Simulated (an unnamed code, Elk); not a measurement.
## Polarisability and absorbance of two-dimensional TeWSe (model structure)

Aim: how much light one layer of TeWSe (model structure) absorbs, and at which energies. The cell was made here by substitution or stacking, whether or not such a phase is known. The cell is first relaxed with the unnamed code.

Method: DFT, PBE, all-electron APW+lo, Dirac cores, scalar-relativistic bands, independent-particle optical response without local fields, in Elk 11.2.3 (patched build).

## 1. Set-up

The cell holds 3 atoms: 1 W, 1 Te and 1 Se. Its edges and angles: a = 3.429 Å, b = 3.429 Å, c = 30.708 Å, α = 90.0°, β = 90.0°, γ = 120.0°. The Te of the upper face replaced by Se in a single layer of Te2W. Vacuum lies along c. The height across the vacuum is the one that the program set for its solve, not the one typed.

## 2. Relaxation

Spectra hang on bond lengths, so the cell is first brought to its minimum.

This step: DFT, PBE, plane-wave PAW, default files, scalar-relativistic, relaxation (unnamed code).

input.yaml

```yaml
crystal:
  lattice:
    - [3.4289019093, 2.9e-09, 0.0]
    - [-1.7144509572, 2.9695161591, 0.0]
    - [0.0, 0.0, 19.58657358]
  atoms:
    - { symbol: W, position: [0.6666666667, 0.3333333333, 0.5] }
    - { symbol: Te, position: [0.0, 0.0, 0.41182941] }
    - { symbol: Se, position: [0.0, 0.0, 0.58817059] }
  periodic: [true, true, false]
kpoints:
  mp_grid: { grid: [8, 8, 1] }
scf:
  occupations: { method: fermi_dirac, width: 0.05 }
hamiltonian:
  xc: pbe
output:
  forces: true
  stress: true
relax:
  f_tol: 0.02
  max_steps: 50
  cell: {}
```

The run is started by

```sh
$ dft run input.yaml --threads 4 --pin off --max-ram 8192MiB --backend cpu --events-out ev --progress --plain --runs-dir out
```

Numbers of over 12 decimals in the logs are rounded to 6 here.

The program printed:

```text
Warning: crystal.periodic: the lattice vector that does not repeat stood 0.000° off the slab's normal, 19.587 Å along it as the deck builds it. The run solves the slab on a vector along the normal, 30.708 Å long, with every atom where it was (on the deck's vector they left 16.13 Å outside them, and the widest stretch free of ions among them is 1.73 Å). A fractional position that the run reports is one of the run's ce [...]
crystal.periodic: the lattice vector that does not repeat stood 0.000° off the slab's normal, 19.587 Å along it as the deck builds it. The run solves the slab on a vector along the normal, 30.708 Å long, with every atom where it was (on the deck's vector they left 16.13 Å outside them, and the widest stretch free of ions among them is 1.73 Å). A fractional position that the run reports is one of the run's cell, which [...]
Engine: dft, aarch64-unknown-linux-gnu
Pseudopotentials: kind: paw
Pseudopotential: W, paw, valence charge 14, recommended cutoff 420 eV (normal), W.paw
Pseudopotential: Te, paw, valence charge 16, recommended cutoff 420 eV (normal), Te.paw
Pseudopotential: Se, paw, valence charge 16, recommended cutoff 420 eV (normal), Se.paw
Functional definition: PBE
  parameter kappa = 0.804
  parameter beta = 0.066725
  exchange = pbe_x(kappa = kappa, mu = beta*pi^2/3)
  correlation = pbe_c(beta = beta)
Crystal: 3 atoms, lattice volume = 312.673 Å³
Basis set: ecut = 420 eV, 6091 PW (Γ), exchange–correlation on 48×48×432 points (8 copies of the dense FFT grid, shifted against one another)
Bands: 28, of which v1, the nominal top of the filled ones, is band 23 counted from 1 (22 counted from 0)
Symmetry: 6 space group operations
Space group: P3m1 (ITA 156), of the structure as read, at distance tolerance 6.8e-5 Å
k-points: 10 of 64 (time reversal used)
Non-local potential: W, projectors of the file, l = 0: 3, l = 1: 2, l = 2: 2, l = 3: 1
Non-local potential: Te, projectors of the file, l = 0: 2, l = 1: 2, l = 2: 2, l = 3: 2
Non-local potential: Se, projectors of the file, l = 0: 2, l = 1: 2, l = 2: 3, l = 3: 1
PAW form: soft (Blöchl's): semilocal exchange-correlation on the pseudo side does not see the compensation charge
PAW one-centre angular grid: W, 590 points (default); XC on 64 Gauss nodes
PAW one-centre angular grid: Te, 590 points (default); XC on 64 Gauss nodes
PAW one-centre angular grid: Se, 590 points (default); XC on 64 Gauss nodes
Initial density: superposition of atomic densities (neutral atoms: chi_scale 0, normalization atom), corrected by the library's trained network
Initial wavefunctions: pseudopotential atomic-orbital guess
Functional: x = pbe(κ = 0.804, μ = 0.219515), c = pbe(β = 0.066725)
SCF iter   1: F=—  HF=-22834.484604 eV  |F-HF|=—  |Δ(HF+E_count)|=         —  Δρ=2.23e-3  dr2=1.39e-2  ethr=1.77e-3  ⟨swp⟩=14.8  Hψ=2019  notcnv=0
preconditioner: auto → Resta (q_TF=auto, 1.982 Å⁻¹)  ε∞=2.2  [insulator: Δε(μ)=1.655 eV  Ē_g=8.136 eV  σ=0.050 eV  W_gap=1.00  n_scr=18 (ndim 8)  ℏωp=8.9 eV  f_vac=0.760  D(μ)=0.00/eV (n_scr^D=0)  ε∞_Penn≈2.2  vacuum switching on, ρ_ref=4.8e-3 e/Å³]
SCF iter   2: F=—  HF=-22834.493280 eV  |F-HF|=—  |Δ(HF+E_count)|=   8.68e-3  Δρ=1.32e-3  dr2=2.53e-2  ethr=3.01e-5  ⟨swp⟩=3.8  Hψ=785  notcnv=0  defer=1
SCF iter   3: F=—  HF=-22834.492988 eV  |F-HF|=—  |Δ(HF+E_count)|=   2.92e-4  Δρ=9.62e-4  dr2=8.60e-3  ethr=3.01e-5  ⟨swp⟩=3.0  Hψ=484  notcnv=0  defer=1
SCF iter   4: F=—  HF=-22834.493534 eV  |F-HF|=—  |Δ(HF+E_count)|=   5.46e-4  Δρ=5.15e-4  dr2=1.83e-3  ethr=1.87e-5  ⟨swp⟩=2.6  Hψ=409  notcnv=0  defer=1
SCF iter   5: F=—  HF=-22834.493589 eV  |F-HF|=—  |Δ(HF+E_count)|=   5.51e-5  Δρ=1.48e-4  dr2=1.00e-4  ethr=3.98e-6  ⟨swp⟩=3.0  Hψ=425  notcnv=0  defer=1
SCF iter   6: F=—  HF=-22834.493590 eV  |F-HF|=—  |Δ(HF+E_count)|=   1.41e-6  Δρ=4.49e-5  dr2=6.33e-6  ethr=2.17e-7  ⟨swp⟩=3.0  Hψ=488  notcnv=0  defer=1
SCF iter   7: F=—  HF=-22834.493594 eV  |F-HF|=—  |Δ(HF+E_count)|=   4.08e-6  Δρ=1.06e-5  dr2=5.16e-7  ethr=1.38e-8  ⟨swp⟩=3.3  Hψ=559  notcnv=0  defer=1
SCF iter   8: F=-22834.493595 eV  HF=-22834.493595 eV  |F-HF|=4.47e-8  |Δ(HF+E_count)|=   8.06e-7  Δρ=3.25e-6  dr2=5.31e-8  ethr=2.17e-10  ⟨swp⟩=8.1  Hψ=1363  notcnv=0
SCF 1 converged in 8 iterations: F = -22834.493595 eV  dr2 = 5.31e-8
  greatest PAW one-centre occupation: 1.000 electrons in one spin orbital (limit 2), on the Se atom at site 2 (counted from 0), in its partial waves of l = 2
relax step   1: F+E_penalty+E_count = -22834.49359508 eV  Δ(F+E_penalty+E_count) = +0.000e0 eV  max|allowed force component| = 3.302e0 eV/Å  Δτ_max = 0.0000 Å  P = +1.983 N/m  Ω = 312.673 Å³  fix = [c, alpha, beta]  reactions: c +0.000 N/m  (8 SCF iters, dr2 threshold 1.00e-7 eV, accepted)
Crystal: 3 atoms, lattice volume = 314.767 Å³
Basis set: ecut = 420 eV, 6115 PW (Γ), exchange–correlation on 48×48×432 points (8 copies of the dense FFT grid, shifted against one another)
Initial density: handed on by an earlier stage of this run
Initial wavefunctions: those handed on with the density
iter 1 solved again at ethr=5.45e-4 eV; its pass at ethr=3.10e-3 eV (dr2=2.51e-1 eV) is discarded
SCF iter   1: F=—  HF=-22834.409514 eV  |F-HF|=—  |Δ(HF+E_count)|=         —  Δρ=5.46e-3  dr2=2.47e-1  ethr=5.45e-4  ⟨swp⟩=1.7  Hψ=2073  notcnv=0
preconditioner: auto → Resta (q_TF=auto, 1.980 Å⁻¹)  ε∞=2.3  [insulator: Δε(μ)=0.989 eV  Ē_g=7.931 eV  σ=0.050 eV  W_gap=1.00  n_scr=18 (ndim 8)  ℏωp=8.9 eV  f_vac=0.754  D(μ)=0.00/eV (n_scr^D=0)  ε∞_Penn≈2.3  vacuum switching on, ρ_ref=4.6e-3 e/Å³]
SCF iter   2: F=—  HF=-22834.426496 eV  |F-HF|=—  |Δ(HF+E_count)|=   1.70e-2  Δρ=4.08e-3  dr2=5.94e-1  ethr=5.36e-4  ⟨swp⟩=4.5  Hψ=539  notcnv=0  recentre
SCF iter   3: F=—  HF=-22834.388641 eV  |F-HF|=—  |Δ(HF+E_count)|=   3.79e-2  Δρ=3.26e-3  dr2=1.00e-1  ethr=5.36e-4  ⟨swp⟩=3.9  Hψ=556  notcnv=0  defer=1
SCF iter   4: F=—  HF=-22834.380609 eV  |F-HF|=—  |Δ(HF+E_count)|=   8.03e-3  Δρ=1.49e-3  dr2=1.23e-2  ethr=2.18e-4  ⟨swp⟩=3.0  Hψ=454  notcnv=0  defer=1
SCF iter   5: F=—  HF=-22834.380055 eV  |F-HF|=—  |Δ(HF+E_count)|=   5.53e-4  Δρ=3.63e-4  dr2=3.38e-4  ethr=2.67e-5  ⟨swp⟩=2.2  Hψ=403  notcnv=0  defer=1
SCF iter   6: F=—  HF=-22834.380072 eV  |F-HF|=—  |Δ(HF+E_count)|=   1.65e-5  Δρ=9.58e-5  dr2=4.29e-5  ethr=7.35e-7  ⟨swp⟩=3.4  Hψ=548  notcnv=0  defer=1
SCF iter   7: F=—  HF=-22834.380071 eV  |F-HF|=—  |Δ(HF+E_count)|=   8.92e-7  Δρ=2.38e-5  dr2=2.20e-6  ethr=9.32e-8  ⟨swp⟩=2.4  Hψ=399  notcnv=0  defer=1
[...]
SCF iter   1: F=—  HF=-22834.699465 eV  |F-HF|=—  |Δ(HF+E_count)|=         —  Δρ=2.68e-3  dr2=5.04e-2  ethr=1.15e-4  ⟨swp⟩=2.6  Hψ=1900  notcnv=0
preconditioner: auto → Resta (q_TF=auto, 1.980 Å⁻¹)  ε∞=2.3  [insulator: Δε(μ)=1.566 eV  Ē_g=7.927 eV  σ=0.050 eV  W_gap=1.00  n_scr=18 (ndim 8)  ℏωp=8.9 eV  f_vac=0.757  D(μ)=0.00/eV (n_scr^D=0)  ε∞_Penn≈2.3  vacuum switching on, ρ_ref=4.6e-3 e/Å³]
SCF iter   2: F=—  HF=-22834.701580 eV  |F-HF|=—  |Δ(HF+E_count)|=   2.12e-3  Δρ=1.91e-3  dr2=1.00e-1  ethr=1.10e-4  ⟨swp⟩=3.9  Hψ=520  notcnv=0
SCF iter   3: F=—  HF=-22834.693732 eV  |F-HF|=—  |Δ(HF+E_count)|=   7.85e-3  Δρ=1.17e-3  dr2=1.06e-2  ethr=1.10e-4  ⟨swp⟩=3.4  Hψ=501  notcnv=0
SCF iter   4: F=—  HF=-22834.693062 eV  |F-HF|=—  |Δ(HF+E_count)|=   6.70e-4  Δρ=6.53e-4  dr2=3.86e-3  ethr=2.30e-5  ⟨swp⟩=2.9  Hψ=471  notcnv=0
SCF iter   5: F=—  HF=-22834.692665 eV  |F-HF|=—  |Δ(HF+E_count)|=   3.97e-4  Δρ=1.85e-4  dr2=8.24e-5  ethr=8.40e-6  ⟨swp⟩=2.8  Hψ=421  notcnv=0  defer=1
SCF iter   6: F=—  HF=-22834.692646 eV  |F-HF|=—  |Δ(HF+E_count)|=   1.95e-5  Δρ=6.75e-5  dr2=3.09e-5  ethr=1.79e-7  ⟨swp⟩=4.2  Hψ=582  notcnv=0  defer=1
SCF iter   7: F=—  HF=-22834.692636 eV  |F-HF|=—  |Δ(HF+E_count)|=   9.85e-6  Δρ=1.72e-5  dr2=3.21e-6  ethr=6.71e-8  ⟨swp⟩=2.6  Hψ=383  notcnv=0  defer=1
SCF iter   8: F=—  HF=-22834.692634 eV  |F-HF|=—  |Δ(HF+E_count)|=   2.22e-6  Δρ=8.82e-6  dr2=7.66e-7  ethr=6.99e-9  ⟨swp⟩=3.0  Hψ=519  notcnv=0  defer=1
SCF iter   9: F=—  HF=-22834.692634 eV  |F-HF|=—  |Δ(HF+E_count)|=   5.01e-8  Δρ=1.14e-6  dr2=8.21e-9  ethr=1.66e-9  ⟨swp⟩=2.8  Hψ=386  notcnv=0  defer=1
SCF iter  10: F=—  HF=-22834.692634 eV  |F-HF|=—  |Δ(HF+E_count)|=   2.55e-9  Δρ=3.00e-7  dr2=3.59e-10  ethr=1.79e-11  ⟨swp⟩=4.1  Hψ=618  notcnv=0  defer=1
SCF iter  11: F=-22834.692634 eV  HF=-22834.692634 eV  |F-HF|=2.18e-10  |Δ(HF+E_count)|=  9.13e-10  Δρ=6.02e-8  dr2=1.41e-11  ethr=1.00e-12  ⟨swp⟩=8.9  Hψ=2080  notcnv=0
SCF 3 converged in 11 iterations: F = -22834.692634 eV  dr2 = 1.41e-11
relax step   3: F+E_penalty+E_count = -22834.69263367 eV  Δ(F+E_penalty+E_count) = -1.990e-1 eV  max|allowed force component| = 5.620e-1 eV/Å  Δτ_max = 0.0958 Å  P = -0.961 N/m  Ω = 315.228 Å³  energy of the carried Pulay correction = -1.108e-4 eV  fix = [c, alpha, beta]  reactions: c -0.000 N/m  (11 SCF iters, accepted)
[...]
relax step   4: F+E_penalty+E_count = -22834.70492436 eV  Δ(F+E_penalty+E_count) = -1.229e-2 eV  max|allowed force component| = 1.511e-1 eV/Å  Δτ_max = 0.0321 Å  P = -0.297 N/m  Ω = 315.929 Å³  energy of the carried Pulay correction = -1.410e-4 eV  fix = [c, alpha, beta]  reactions: c -0.000 N/m  (7 SCF iters, dr2 threshold 3.00e-7 eV, accepted)
[...]
relax step   5: F+E_penalty+E_count = -22834.70598607 eV  Δ(F+E_penalty+E_count) = -1.062e-3 eV  max|allowed force component| = 5.134e-2 eV/Å  Δτ_max = 0.0087 Å  P = +0.074 N/m  Ω = 313.762 Å³  energy of the carried Pulay correction = -4.734e-5 eV  fix = [c, alpha, beta]  reactions: c +0.000 N/m  (7 SCF iters, dr2 threshold 3.00e-7 eV, accepted)
[...]
relax step   6: F+E_penalty+E_count = -22834.70606119 eV  Δ(F+E_penalty+E_count) = -7.512e-5 eV  max|allowed force component| = 3.467e-4 eV/Å  Δτ_max = 0.0020 Å  P = -0.002 N/m  Ω = 314.213 Å³  energy of the carried Pulay correction = -6.688e-5 eV  fix = [c, alpha, beta]  reactions: c -0.000 N/m  (5 SCF iters, dr2 threshold 1.65e-7 eV, accepted)
Initial wavefunctions: pseudopotential atomic-orbital guess (no wavefunctions were taken with the density)
iter 1 solved again at ethr=1.13e-7 eV; its pass at ethr=3.10e-3 eV (dr2=5.20e-5 eV) is discarded
SCF iter   1: F=—  HF=-22834.704352 eV  |F-HF|=—  |Δ(HF+E_count)|=         —  Δρ=6.62e-5  dr2=3.89e-7  ethr=1.13e-7  ⟨swp⟩=6.8  Hψ=3239  notcnv=0
preconditioner: auto → Resta (q_TF=auto, 1.981 Å⁻¹)  ε∞=2.2  [insulator: Δε(μ)=1.651 eV  Ē_g=8.033 eV  σ=0.050 eV  W_gap=1.00  n_scr=18 (ndim 8)  ℏωp=8.9 eV  f_vac=0.758  D(μ)=0.00/eV (n_scr^D=0)  ε∞_Penn≈2.2  vacuum switching on, ρ_ref=4.7e-3 e/Å³]
SCF iter   2: F=—  HF=-22834.705446 eV  |F-HF|=—  |Δ(HF+E_count)|=   1.09e-3  Δρ=3.31e-5  dr2=1.82e-7  ethr=8.46e-10  ⟨swp⟩=4.5  Hψ=738  notcnv=0
SCF iter   3: F=—  HF=-22834.705961 eV  |F-HF|=—  |Δ(HF+E_count)|=   5.15e-4  Δρ=1.26e-5  dr2=6.69e-7  ethr=3.95e-10  ⟨swp⟩=3.9  Hψ=512  notcnv=0  recentre
SCF iter   4: F=—  HF=-22834.706116 eV  |F-HF|=—  |Δ(HF+E_count)|=   1.54e-4  Δρ=1.54e-6  dr2=6.87e-9  ethr=3.95e-10  ⟨swp⟩=3.3  Hψ=418  notcnv=0
SCF iter   5: F=—  HF=-22834.706123 eV  |F-HF|=—  |Δ(HF+E_count)|=   7.82e-6  Δρ=3.38e-7  dr2=1.94e-9  ethr=1.49e-11  ⟨swp⟩=3.9  Hψ=540  notcnv=0
SCF iter   6: F=—  HF=-22834.706123 eV  |F-HF|=—  |Δ(HF+E_count)|=   5.89e-7  Δρ=2.80e-7  dr2=2.17e-10  ethr=4.21e-12  ⟨swp⟩=2.7  Hψ=367  notcnv=0
SCF iter   7: F=—  HF=-22834.706123 eV  |F-HF|=—  |Δ(HF+E_count)|=   5.17e-7  Δρ=8.95e-8  dr2=2.16e-11  ethr=1.00e-12  ⟨swp⟩=3.2  Hψ=438  notcnv=0
SCF iter   8: F=-22834.706123 eV  HF=-22834.706123 eV  |F-HF|=7.23e-9  |Δ(HF+E_count)|=   1.29e-7  Δρ=1.93e-8  dr2=1.19e-12  ethr=1.00e-12  ⟨swp⟩=10.3  Hψ=1646  notcnv=0
SCF 7 converged in 8 iterations: F = -22834.706123 eV  dr2 = 1.19e-12
relax step   7: F+E_penalty+E_count = -22834.70612348 eV  Δ(F+E_penalty+E_count) = -6.228e-5 eV  max|allowed force component| = 3.748e-4 eV/Å  Δτ_max = 0.0000 Å  P = -0.003 N/m  Ω = 314.213 Å³  fix = [c, alpha, beta]  reactions: c -0.000 N/m  stress off target by 2.63e-3 N/m on what of the cell is left free  SCF on the basis re-selected at this cell (its energy is not comparable with the rows above)  (8 SCF iters)
basis re-selected at this cell: Δ(F+E_penalty+E_count) = -6.228e-5 eV, ΔP = -0.000 N/m vs the last step (what re-selecting the basis moved, of the pressure what is left beyond the Pulay correction that the steps carried, after the strain that the cell walked since its last selection, with what the two solves' SCF thresholds leave and, on support functions, any second-order correction that the steps lacked; it is no m [...]
SCF converged after 8 iterations
Free energy (F): -22834.706123 eV
Harris-Foulkes:  -22834.706123 eV  (|F-HF|=7.23e-9)
Internal energy: -22834.706123 eV  (E = F + TS)
E sigma→0 (E₀):  -22834.706123 eV
Entropy (-TS):   -0.000000 eV (-0.000 meV/atom)
Fermi energy:    -4.243200 eV
--- Per-component energies (eV) ---
  E_band       = -1530.944890
  E_kinetic    = 749.584893
  E_local      = -114645.709331  (includes V_loc(G=0)·N_el)
  E_nonlocal   = -903.950362
  E_hartree    = 56998.927875
  E_xc         = -495.329338
  E_vxc        = -441.035270  (∫ρ·V_xc dr)
  E_paw        = -15137.142009  (= ΣΔE_a)
  E_vpaw       = -287.689901  (= ΣTr[D̂ρ^β])
  E_aug_tail   = -0.000832  (compensation charges beyond the density's cutoff)
  E_ewald      = 50598.912981
  E_smearing   = -0.000000  (= −TS)
  E_closure    = 0.000000  (closes the sum)
  Σ components = -22834.706123   (vs F -22834.706123, Δ=0.00e0)
--- Forces (eV/Å), atoms counted from 1 ---
  atom   1  W      0.00000000     0.00000000     0.00006409
  atom   2  Te    -0.00000000    -0.00000000     0.00031039
  atom   3  Se     0.00000000    -0.00000000    -0.00037490
  max |Σ_I F_I| component: 4.11e-7 eV/Å
--- 2D stress c σ (N/m, compression-positive) ---
       -0.002635      -0.000000      -0.000000
       -0.000000      -0.002635      -0.000000
       -0.000000      -0.000000      -0.000000
  P = ½ c Tr σ = -0.0026 N/m
--- Relaxed structure (6 steps of the walk, 5 accepted, 1 SCFs on fresh bases) ---
  F+E_penalty+E_count = -22834.70612348 eV   max|allowed force component| = 3.748e-4 eV/Å   (the final SCF, on the basis selected at the relaxed cell)
  cell:  # Å, volume = 314.2128 Å³
    - [3.437336, 2.929431228541292e-9, 0]
    - [-1.718668, 2.976820, 0]
    - [0, 0, 30.707839]
  atoms:
    - { symbol: W, position: [0.666667, 0.333333, 0.321620] }
    - { symbol: Te, position: [1.2335811382928865e-17, 2.055968564898535e-18, 0.260640] }
    - { symbol: Se, position: [1.2335811382928865e-17, 2.0559685648985344e-18, 0.374495] }
```

Wall time 12 s (4 threads of Arm Neoverse V2, shared host); peak memory 0.61 GiB; 44 s of CPU time.

With the open boundary the program solves in a cell lengthened to 30.7 Å along the normal; volumes below are of that cell.

Step by step:

| step | energy less that of the first step (eV) | largest force component (eV/Å) | volume (Å³) |
| --- | --- | --- | --- |
| 1 | 0.0000 | 3.3019 | 312.67 |
| 2 | 0.1135 | 3.4396 | 314.77 |
| 3 | -0.1990 | 0.5620 | 315.23 |
| 4 | -0.2113 | 0.1511 | 315.93 |
| 5 | -0.2124 | 0.0513 | 313.76 |
| 6 | -0.2125 | 0.0003 | 314.21 |
| 7* | -0.2125 | 0.0004 | 314.21 |

Relaxation steps marked * repeat the geometry before them on a plane-wave basis chosen anew for their cell, so energy and pressure can jump there. Relaxation step 2 was tried and not accepted.

Forces are held to the 6 operations that the run works with; a distortion that breaks them can't arise in this run.

| cell as run | before | after | change |
| --- | --- | --- | --- |
| a (Å) | 3.429 | 3.437 | +0.2 % |
| b (Å) | 3.429 | 3.437 | +0.2 % |

The atoms that moved most (Å, along periodic axes as changes of fractional coordinates times the final cell, across vacuum about the mean position):

| atom | dx | dy | dz | length |
| --- | --- | --- | --- | --- |
| W1 | 0.000 | 0.000 | 0.083 | 0.083 |
| Te2 | 0.000 | 0.000 | -0.063 | 0.063 |
| Se3 | 0.000 | 0.000 | -0.020 | 0.020 |

The relaxed structure:

```xyz
3
Lattice="3.4373 0.0000 0.0000 -1.7187 2.9768 0.0000 0.0000 0.0000 30.7078" Properties=species:S:1:pos:R:3
W     1.7187    0.9923    9.8762
Te    0.0000    0.0000    8.0037
Se    0.0000    0.0000   11.4999
```

The relaxation ends with a largest force component of 3.8e-4 eV/Å.

(Continued in part 2 of 2.)

[Machine, clock and banner lines and Python warnings are left out of the logs.]

[Logs are printed without paths, hosts, clocks, repeated set-up lines and the standing remarks that a program may print on its own settings, such as how far it seeks lower states.]

[Hosts, paths, dates, database ids (printed as entryN), source tags and the programs' standing remarks are cut or masked in the printed files.]
